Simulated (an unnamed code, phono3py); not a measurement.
## MgO (Periclase): kappa at 300 K against mesh points along each axis, fitted and tested on a withheld row

The database entry behind the starting cell differs from later determinations by our own check (about 0.1 % long), so it need not match the best structure at ambient conditions.

System: MgO (Periclase), 1 Mg and 1 O in the cell, space group Fm-3m. Cell as run: a = 2.942, b = 2.942, c = 2.942 Å, angles 60.0, 60.0, 60.0°, 2 atoms.

Method: DFT LDA, scalar-relativistic, plane waves, PAW; PAW set soft_1 (unnamed code and phono3py 4.10.0). The last step of the mesh series (17 to 23) moves κ at 300 K by +1.6 %, while the coarsest mesh gives 104 % of the densest value. A measured thermal conductivity near room temperature is 60 W/m/K (arXiv:1611.05714); the calculated 69.1 W/m/K differs by +15 %. Four-phonon, defect and boundary scattering, which are left out, would lower the calculated value; thermal expansion is left out too.

Results; the value marked ? is withheld:

```csv
mesh points along each axis,kappa at 300 K (W/m/K)
5,64.94
9,56.28
13,59.57
17,?
23,62.67
```

Fit the rows given and predict the kappa at 300 K at mesh points along each axis = 17.

**Law.** Long-wave acoustic modes are sampled better as the mesh grows, and once it is fine enough the error, of either sign, shrinks roughly as 1/N, with N the points along one axis; the coarsest meshes are left out. In symbols, κ = c0 + c1 (10/N), with kappa at 300 K in W/m/K.

**Fit.** Least squares on 3 rows: the means are 0.771703 for 10/N and 59.5067 for the value; the sums about the means are Sxx = 0.228714 and Sxy = -2.16108. So c1 = Sxy/Sxx = -9.4488 and c0 = 59.5067 − c1 × 0.771703 = 66.7984.

```csv
mesh points along each axis,10/N,computed,fit,computed − fit
9,1.1111,56.28,56.300,-0.020
13,0.76923,59.57,59.530,0.040
23,0.43478,62.67,62.690,-0.020
```

The intercept, 66.8 W/(m K), estimates κ on an infinitely fine mesh; it is a rough extrapolation, since κ also wobbles from mesh to mesh.

**Prediction.** At mesh points along each axis = 17, 10/N = 0.58824, so the law predicts 61.240 W/m/K. The computed value is 61.66 W/m/K, 0.420 above the prediction (0.7 % of it). The row lies between fitted rows, so this is an interpolation.

So the prediction fails: the law follows the fitted rows but not this one.

Measured cost of this study's runs, whether or not they are used above (phono3py, three-phonon scattering from given force constants, LDA, MgO, 2 atoms in the unit cell, supercell 4×4×4, third-order supercell 4×4×4), all on 8 threads of Intel Xeon 6975P-C (Granite Rapids), shared host:

| dense mesh | runs | wall time |
| --- | --- | --- |
| 25×25×25 | 2 | 6.3 to 6.5 min each |
| 17×17×17 | 1 | 40 s |
| 23×23×23 | 1 | 4.4 min |

Each time is that of one step. Some steps read the files of earlier runs, which need not all be listed here.

[Logs are printed without paths, hosts, clocks, repeated set-up lines and the standing remarks that a program may print on its own settings, such as how far it seeks lower states.]

[Hosts, paths, dates, database ids (printed as entryN), source tags and the programs' standing remarks are cut or masked in the printed files.]

[A step with changed settings may run another functional than the one named; its input shows which.]
